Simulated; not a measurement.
## Formation energy and levels of the substitutional impurity Cl_C in CaC2 (C2/c)

Aim: at which Fermi levels does Cl_C in CaC2 (C2/c) change its charge? The model is a cell of 48 host atoms with 1 C taken out and 1 Cl put in.

Method: place-levels on PBEsol runs: charge-transition levels and formation energies with image-charge correction and potential alignment at the atomic sites.

## 1. The structure

The cell holds 48 atoms: 16 Ca, 31 C and 1 Cl. Its edges and angles: a = 11.777 Å, b = 9.273 Å, c = 11.777 Å, α = 104.5°, β = 139.4°, γ = 93.2°. It derives from CaC2 (space group C2/c). Nearest the centre at fractional (0.461, 0.673, 0.573): Cl20 at 0.00 Å, C44 at 1.26 Å, Ca8 at 2.54 Å, Ca6 at 2.61 Å, Ca4 at 2.74 Å, Ca11 at 2.81 Å, Ca10 at 3.07 Å, C48 at 3.30 Å.

Screening for the image-charge correction: ε∞ = principal values (3.78, 4.25, 4.30), ε0 = principal values (8.72, 9.07, 9.94), computed on the host (DFPT, PBEsol).

The cell's shortest repeat is 8.2 Å.

## 2. What was run first

Levels follow from differences of total energies between charge states, each relaxed by itself.

Each atom starts 0.08 Å or so off its site in a random direction. Forces are taken at the zone centre alone. The cell holds 1 electron more than the neutral one, with a uniform background that keeps it neutral on the whole.

One state's input; the others differ in charge, spin, start and seed, and in occupations where the table says so.

qm1.relax_smeared/input.yaml

```yaml
crystal:
  lattice:
    - [-8.61654781, 4.08413079, 6.91167668]
    - [4.42274281, -4.08413079, 7.05344166]
    - [8.61654781, 4.08413079, -6.91167668]
  atoms:
    - { symbol: Ca, position: [0.03900783, 0.125, 0.41400783] }
    - { symbol: Ca, position: [0.03900783, 0.625, 0.91400783] }
[... 1 atom line left out ...]
    - { symbol: Ca, position: [0.28900783, 0.875, 0.41400783] }
[... 1 atom line left out ...]
    - { symbol: Ca, position: [0.53900783, 0.625, 0.41400783] }
[... 1 atom line left out ...]
    - { symbol: Ca, position: [0.78900783, 0.875, 0.91400783] }
[... 1 atom line left out ...]
    - { symbol: Ca, position: [0.21099217, 0.625, 0.58599217] }
    - { symbol: Ca, position: [0.46099217, 0.375, 0.58599217] }
[... 3 atom lines left out ...]
    - { symbol: Ca, position: [0.96099217, 0.375, 0.08599217] }
[... 1 atom line left out ...]
    - { symbol: C, position: [0.21053537, 0.42292392, 0.07269635] }
    - { symbol: C, position: [0.21053537, 0.92292392, 0.57269635] }
[... 1 atom line left out ...]
    - { symbol: C, position: [0.46053537, 0.67292392, 0.57269635] }
    - { symbol: C, position: [0.71053537, 0.42292392, 0.57269635] }
    - { symbol: C, position: [0.71053537, 0.92292392, 0.07269635] }
[... 5 atom lines left out ...]
    - { symbol: C, position: [0.39977243, 0.82707608, 0.28761145] }
    - { symbol: C, position: [0.64977243, 0.07707608, 0.78761145] }
[... 2 atom lines left out ...]
    - { symbol: C, position: [0.89977243, 0.82707608, 0.78761145] }
[... 2 atom lines left out ...]
    - { symbol: C, position: [0.35022757, 0.42292392, 0.71238855] }
[... 4 atom lines left out ...]
    - { symbol: C, position: [0.85022757, 0.92292392, 0.71238855] }
[... 3 atom lines left out ...]
    - { symbol: C, position: [0.28946463, 0.57707608, 0.42730365] }
    - { symbol: C, position: [0.53946463, 0.32707608, 0.42730365] }
    - { symbol: C, position: [0.53946463, 0.82707608, 0.92730365] }
[... 1 atom line left out ...]
    - { symbol: C, position: [0.78946463, 0.57707608, 0.92730365] }
  supercell: [1, 1, 1]
  defects: [{ substitution: { at: 19, symbol: Cl } }]
total_charge: -1
basis:
  ecutwfc: 420
  xc_grid: 2
hamiltonian:
  xc: pbesol
kpoints:
  mp_grid: { grid: [1, 1, 1] }
scf:
  occupations: { method: fermi_dirac, width: 0.01 }
  max_iter: 100
output:
  forces: true
  charged_corrections:
    epsilon: [[3.83, 0.0, 0.14], [0.0, 4.3, 0.0], [0.14, 0.0, 4.2]]
    static_epsilon: [[9.28, 0.0, -0.37], [0.0, 8.72, 0.0], [-0.37, 0.0, 9.73]]
relax:
  f_tol: 0.02
  max_steps: 80
  random_displacement: { amplitude: 0.08, seed: 5046 }
checkpoint:
  write: "../qm1.relax_smeared.run"
  compress: false
  write_wavefunctions: true
  write_every: 100000
```

Run with:

```
$ dft run input.yaml --threads 2 --pin off --max-ram 3768MiB --backend cpu --events-out ev --progress --plain --runs-dir out
```

The run of this state that the levels use, under PBEsol:

qm1.point/input.yaml

```yaml
crystal:
  checkpoint: "../qm1.relax_smeared.run"
  host: checkpoint
total_charge: -1
basis:
  ecutwfc: 420
  xc_grid: 2
hamiltonian:
  xc: pbesol
kpoints:
  mp_grid: { grid: [1, 1, 1] }
scf:
  occupations: { method: fermi_dirac, width: 0.01 }
  max_iter: 100
output:
  forces: true
  eigenvalues: true
  charged_corrections:
    epsilon: [[3.83, 0.0, 0.14], [0.0, 4.3, 0.0], [0.14, 0.0, 4.2]]
    static_epsilon: [[9.28, 0.0, -0.37], [0.0, 8.72, 0.0], [-0.37, 0.0, 9.73]]
    defect_position: [0.4598, 0.670153, 0.569836]
  eigenstates: { localisation: true }
  populations: true
  band_densities: [{ bands: [v1, v1] }, { bands: [c1, c1] }]
  write_density: true
  write_potential: true
  volumetric_format: npy
checkpoint:
  read: "../qm1.relax_smeared.run"
  write: "../qm1.point.run"
  compress: false
  write_wavefunctions: false
  write_every: 100000
```

Relaxations under PBEsol at the zone centre alone; times on 2 threads of Intel Xeon Platinum 8488C (Sapphire Rapids), shared host:

| charge | moment (μB) | occupations | outcome | steps | largest displacement against the far atoms (Å) | time |
| --- | --- | --- | --- | --- | --- | --- |
| −1 | 0 | fixed | not converged | - | - | 22 s |
| −1 | 0 | fermi-dirac | converged | 11 | 0.44 | 45 s |
| 0 | 1 | fixed | converged | 13 | 0.32 | 2.1 min |
| +1 | 0 | fixed | not converged | - | - | 22 s |
| +1 | 0 | fermi-dirac | converged | 19 | 1.31 | 72 s |

Single points under PBEsol at the zone centre alone; times on 2 threads of Intel Xeon Platinum 8488C (Sapphire Rapids), shared host:

| charge | moment (μB) | occupations | outcome | time |
| --- | --- | --- | --- | --- |
| −1 | 0 | fermi-dirac | converged | 4.4 s |
| 0 | 1 | fermi-dirac | converged | 17 s |
| +1 | 0 | fermi-dirac | converged | 6.9 s |

Distances (Å) from Cl20 to the nearest atoms after relaxation with PBEsol:

| charge | moment (μB) | 1. | 2. | 3. | 4. | 5. | 6. |
| --- | --- | --- | --- | --- | --- | --- | --- |
| −1 | 0 | C 1.77 | Ca 2.59 | Ca 2.77 | Ca 2.81 | Ca 2.92 | Ca 2.95 |
| 0 | 1 | C 1.73 | Ca 2.67 | Ca 2.79 | Ca 2.83 | Ca 2.91 | C 3.11 |
| +1 | 0 | C 2.03 | Ca 2.73 | Ca 2.78 | Ca 2.87 | C 2.90 | Ca 3.09 |

## 3. place-levels, PBEsol

A charged cell interacts with its images and the background, and its potential has another zero than the host's. place-levels removes the first by a point-charge model, screened by the static dielectric constant since the ions have relaxed around the charge, and the second by comparing potentials at atoms far from the defect.

The host is a run of the defect-free crystal in the same cutoffs, grids and k-points, so that basis and sampling errors cancel in part in the differences. Chemical potentials are energies per atom of C (diamond) and Cl (Cl2 molecule), run with the same functional and cutoff. Carbon is taken as diamond, which semilocal functionals can put about 0.1 eV an atom over graphite.

levels.point.yaml

```yaml
host:
  run: host.point.run
states: [qm1.point.run, q0_M1.point.run, qp1.point.run]
geometry_from:
  qm1.point.run: qm1.relax_smeared.run
  q0_M1.point.run: q0_M1.relax.run
  qp1.point.run: qp1.relax_smeared.run
  host.point.run: host.relax.run
chemical_potentials:
  C:
    energy: -246.667945
    dataset: <sha256 of the dataset>
  Cl:
    energy: -1060.711994
    dataset: "<sha256 of the dataset>"
```

Run with:

```
$ dft place-levels levels.point.yaml -- --threads 2 --pin off --max-ram 3768MiB
```

Numbers of over 12 decimals in the logs are rounded to 6 here.

What it wrote:

```text
[... repeated set-up lines and file paths are left out, and long positions are rounded to six places ...]
(+1/0) 3.945 eV above the valence edge, in the conduction band; not on the lower envelope
(0/-1) 2.101 eV above the valence edge (+2.116 eV without the band-filling correction), in the conduction band; not on the lower envelope
(+1/-1) 3.023 eV above the valence edge (+3.030 eV without the band-filling correction), in the conduction band: charges between them are lowest nowhere
formation energy of charge +1: -3.711 eV with the Fermi level at the valence edge
formation energy of charge 0: +0.235 eV with the Fermi level at the valence edge
formation energy of charge -1: +2.335 eV with the Fermi level at the valence edge
  edges by pbesol, gap 1.927 eV; the host is sampled to repeats of 8.17 Å
  the defect's cells are sampled to repeats of 8.17 Å, like sampling
  charge +1: -37412.1752 eV with its correction of +0.356 eV, at epsilon [[9.28, 0, -0.37], [0, 8.72, 0], [-0.37, 0, 9.73]], aligned at sites: +0.1154 eV, mean over 28 atomic sites at or beyond 4.08 Å from the host's site at [0.4601, 0.6739, 0.5736] by the [...]
  charge 0: +0.000 eV for its dipole among its images, +0.000 omitted
  charge -1: -37397.2169 eV with its correction of +0.029 eV, at epsilon [[9.28, 0, -0.37], [0, 8.72, 0], [-0.37, 0, 9.73]], aligned at sites: +0.2116 eV, mean over 28 atomic sites at or beyond 4.08 Å from the host's site at [0.4601, 0.6739, 0.5736] by the [...]
  of the host: its band edges are its mesh's, and a band can turn off it. A run with kpoints.band_path: { path: [VBM, CBM], npoints: 1 } finds the zone's; [...]
  of states[2] (qp1.point.run): how wide its charge is, is not read beside other atoms or cores, and a band state would take no correction. [...]
  of states[1] (q0_M1.point.run): its only k-point is the zone centre, where a defect's energies can be off by tenths of an eV or more: see "From the zone centre to a mesh" in the quickstart; stability_check_not_made
  of states[0] (qm1.point.run): how wide its charge is, is not read beside other atoms or cores, and a band state would take no correction. [...]
```

The job ended after 0.25 s (2 threads of Intel Xeon Platinum 8488C (Sapphire Rapids), shared host).

Under PBEsol the gap is 1.93 eV, (+1/0) 3.95 (outside the gap), (0/−1) 2.10 (outside the gap) (with band filling) eV.

Levels between the charges placed, in eV above the valence top:

|  | gap (eV) | (+1/0) | (0/−1) |
| --- | --- | --- | --- |
| PBEsol | 1.93 | 3.95 | 2.10 |

Corrections by state:

| charge | moment (μB) | image terms and alignment (eV) | band filling (eV) | ε used | over the lowest of its charge, as the program ranks them, band filling apart (eV) |
| --- | --- | --- | --- | --- | --- |
| +1 | 0.0 | 0.356 | - | principal values (8.72, 9.07, 9.94) | 0.000 |
| 0 | 1.0 | 0.000 | - | - | 0.000 |
| −1 | 0.0 | 0.029 | -0.015 | principal values (8.72, 9.07, 9.94) | 0.000 |

From the program's caveats on the states, each cut to its opening words:

- charge +1, −1: how wide its charge is, is not read beside other atoms or cores, and a band state would take no correction
- charge +1, 0 (1 μB), −1: its only k-point is the zone centre, where a defect's energies can be off by tenths of an eV or more
- charge 0 (1 μB): flagged: stability check not made
- charge −1: a band-filling correction moves a carrier to the host's band edge, which changes its energy by -0.015 eV

Formation energies (eV), elemental references (Δμ(C) = 0.00 eV, Δμ(Cl) = 0.00 eV):

| charge | Fermi level at the valence top | at the conduction bottom |
| --- | --- | --- |
| +1 | -3.71 | -1.78 |
| 0 | 0.23 | 0.23 |
| −1 | 2.34 | 0.41 |

## 4. Levels against the band edges, LDA

LDA on the same structure is run to see how far the result rests on the functional, though not on the errors that semilocal functionals share.

qm1.lda/input.yaml

```yaml
crystal:
  checkpoint: "../qm1.relax_smeared.run"
  host: checkpoint
total_charge: -1
basis:
  ecutwfc: 420
  xc_grid: 2
hamiltonian:
  xc: lda
kpoints:
  mp_grid: { grid: [1, 1, 1] }
scf:
  occupations: { method: fermi_dirac, width: 0.01 }
  max_iter: 100
output:
  forces: true
  eigenvalues: true
  charged_corrections:
    epsilon: [[3.83, 0.0, 0.14], [0.0, 4.3, 0.0], [0.14, 0.0, 4.2]]
    static_epsilon: [[9.28, 0.0, -0.37], [0.0, 8.72, 0.0], [-0.37, 0.0, 9.73]]
    defect_position: [0.4598, 0.670153, 0.569836]
checkpoint:
  write: "../qm1.lda.run"
  compress: false
  write_wavefunctions: false
  write_every: 100000
```

It took 5 s on 2 threads; peak memory 0.82 GiB.

levels.lda.yaml

```yaml
host:
  run: host.lda.run
states: [qm1.lda.run, q0_M1.lda.run, qp1.lda.run]
geometry_from:
  qm1.lda.run: qm1.relax_smeared.run
  q0_M1.lda.run: q0_M1.relax.run
  qp1.lda.run: qp1.relax_smeared.run
  host.lda.run: host.relax.run
chemical_potentials:
  C:
    energy: -242.992617
    dataset: <sha256 of the dataset>
  Cl:
    energy: -1043.763907
    dataset: "<sha256 of the dataset>"
```

Run with:

```
$ dft place-levels levels.lda.yaml -- --threads 2 --pin off --max-ram 3768MiB
```

What it wrote:

```text
(+1/0) 4.072 eV above the valence edge, in the conduction band; not on the lower envelope
[...]
formation energy of charge +1: -4.247 eV with the Fermi level at the valence edge
formation energy of charge 0: -0.174 eV with the Fermi level at the valence edge
formation energy of charge -1: +1.829 eV with the Fermi level at the valence edge
  edges by lda, gap 1.887 eV; the host is sampled to repeats of 8.17 Å
[... the lines on each state left out ...]
```

Wall time 0.26 s (2 threads).

Under LDA the gap is 1.89 eV, (+1/0) 4.07 (outside the gap), (0/−1) 2.00 (outside the gap) (with band filling) eV; the stage before (PBEsol) gave a gap of 1.93 eV and levels within 0.13 eV of these.

## 5. Placing the levels, r2SCAN

r2SCAN on the same structure is run to see how far the result rests on the functional, though not on the errors that semilocal functionals share.

qm1.r2scan/input.yaml, as its differences from qm1.lda/input.yaml of step 4:

```diff
@@ -5,6 +5,6 @@
 basis:
-  ecutwfc: 420
+  ecutwfc: 500
   xc_grid: 2
 hamiltonian:
-  xc: lda
+  xc: r2scan
 kpoints:
@@ -22,3 +22,3 @@
 checkpoint:
-  write: "../qm1.lda.run"
+  write: "../qm1.r2scan.run"
   compress: false
```

It took 14 s on 2 threads; peak memory 1.3 GiB.

levels.r2scan.yaml

```yaml
host:
  run: host.r2scan.run
states: [qm1.r2scan.run, q0_M1.r2scan.run, qp1.r2scan.run]
geometry_from:
  qm1.r2scan.run: qm1.relax_smeared.run
  q0_M1.r2scan.run: q0_M1.relax.run
  qp1.r2scan.run: qp1.relax_smeared.run
  host.r2scan.run: host.relax.run
chemical_potentials:
  C:
    energy: -251.555749
    dataset: <sha256 of the dataset>
  Cl:
    energy: -1083.517615
    dataset: "<sha256 of the dataset>"
```

Run with:

```
$ dft place-levels levels.r2scan.yaml -- --threads 2 --pin off --max-ram 3768MiB
```

What it wrote:

```text
(+1/0) 3.928 eV above the valence edge, in the conduction band; not on the lower envelope
(0/-1) 2.646 eV above the valence edge, in the conduction band; not on the lower envelope
(+1/-1) 3.287 eV above the valence edge, in the conduction band: charges between them are lowest nowhere
formation energy of charge +1: -3.171 eV with the Fermi level at the valence edge
formation energy of charge 0: +0.757 eV with the Fermi level at the valence edge
formation energy of charge -1: +3.403 eV with the Fermi level at the valence edge
  edges by r2scan, gap 2.373 eV; the host is sampled to repeats of 8.17 Å
[... the lines on each state left out ...]
```

Run time: 0.26 s. Hardware: 2 threads.

Under r2SCAN the gap is 2.37 eV, (+1/0) 3.93 (outside the gap), (0/−1) 2.65 (outside the gap) eV; the stage before (LDA) gave a gap of 1.89 eV and levels within 0.64 eV of these.

## 6. Another choice

In this try the input is made faulty on purpose, to show what that does.

Another version of the file is tried.

levels.try0.yaml is levels.point.yaml with these lines changed:

```diff
+defect_position:
+  qm1.point.run: [0.9598, 0.1702, 0.0698]
+  qp1.point.run: [0.5798, 0.7902, 0.6898]
```

Run with:

```
$ dft place-levels levels.try0.yaml -- --threads 2 --pin off --max-ram 3768MiB
```

What it wrote:

```text
Error: states: the alignment at the far atoms does not stand for every charged run (states[0] (qm1.point.run): no potential alignment: what the cell's atoms and the host's sites leave over but for strayed atoms and the sites that these left (strays included: [...]
```

Wall time 0.17 s (2 threads of Intel Xeon Platinum 8488C (Sapphire Rapids), shared host).

The change: the charge placed away from the defect.

No levels were formed: the file was rejected.

## 7. Side by side

Levels between neighbouring charges, in eV above each run's own valence top:

|  | gap (eV) | (+1/0) | (0/−1) | CPU time a state at this stage (restarts are quicker than cold starts) |
| --- | --- | --- | --- | --- |
| PBEsol, zone centre alone | 1.93 | 3.95 | 2.10 | 18 s |
| LDA on PBEsol structures, zone centre alone | 1.89 | 4.07 | 2.00 | 15 s |
| r2SCAN on PBEsol structures, zone centre alone | 2.37 | 3.93 | 2.65 | 45 s |

## 8. Outcome

```yaml
gap_of_the_host: 1.93 eV (PBEsol)
level_plus_1_over_0: 3.95 eV above the valence top, past the conduction bottom, not a change between lowest states
level_0_minus_1: 2.10 eV above the valence top, past the conduction bottom, not a change between lowest states (2.12 eV above the valence top without the band-filling term)
lowest_of_the_charges_placed_just_above_the_valence_top_0p02_ev: +1
lowest_of_the_charges_placed_just_below_the_conduction_bottom_0p02_ev: +1
lowest_formation_energy_at_mid_gap_of_the_charges_run_elemental_references: -2.75 eV
```

**Reading.** Of the charges placed (−1, 0 and +1), +1 is the lowest from 0.02 eV above the valence top to 0.02 eV below the conduction bottom, a gap of 1.93 eV. Charges above +1 were not placed, so these runs say nothing of levels that involve them. States placed: +1 at 0 μB; 0 at 1 μB; −1 at 0 μB. Other spin states or structures, where not listed, weren't placed. The program finds carriers beyond a band edge of the host and adds a band-filling term at charge −1 (-0.02 eV); steps to such a charge show no bound level, and a defect level inside a band would be read the same way. Cl is taken at its element; compounds, which aren't counted here, bound the chemical potentials and would shift these formation energies. The lowest formation energy (elemental references) is negative across the gap: either these chemical potentials lie beyond what competing compounds allow, or the charged defect would drive the Fermi level out of the gap. The host's edges are those of its k-mesh, which holds the zone centre of the supercell; an edge off that mesh would narrow the gap. Charge −1 ran without spin polarisation alone, with filled and empty levels under 1 eV apart; a triplet, if lower, would move its levels. Limits: sampling at the zone centre alone can move energies of charged and open-shell states by tenths of an eV or more in cells of this size; the images are only 8.2 Å apart; PBEsol makes the gap too small and tends to spread out bound carriers; where a gas molecule sets a chemical potential or the host's formation energy, its binding is uncorrected.

[Logs are printed without paths, hosts, clocks, repeated set-up lines and the standing remarks that a program may print on its own settings, such as how far it seeks lower states.]

[Hosts, paths, dates, database ids (printed as entryN), source tags and the programs' standing remarks are cut or masked in the printed files.]

[Where a table of states has a column of steps, it counts the stored structures, which are thinned; the runs took as many ionic steps or more.]

[A defect's name tells the site on which it was built; relaxed atoms can leave that site.]

[For some hosts the program warned that the k-mesh of the response run may be too coarse for force constants and the static dielectric constant; such warnings are not shown here.]
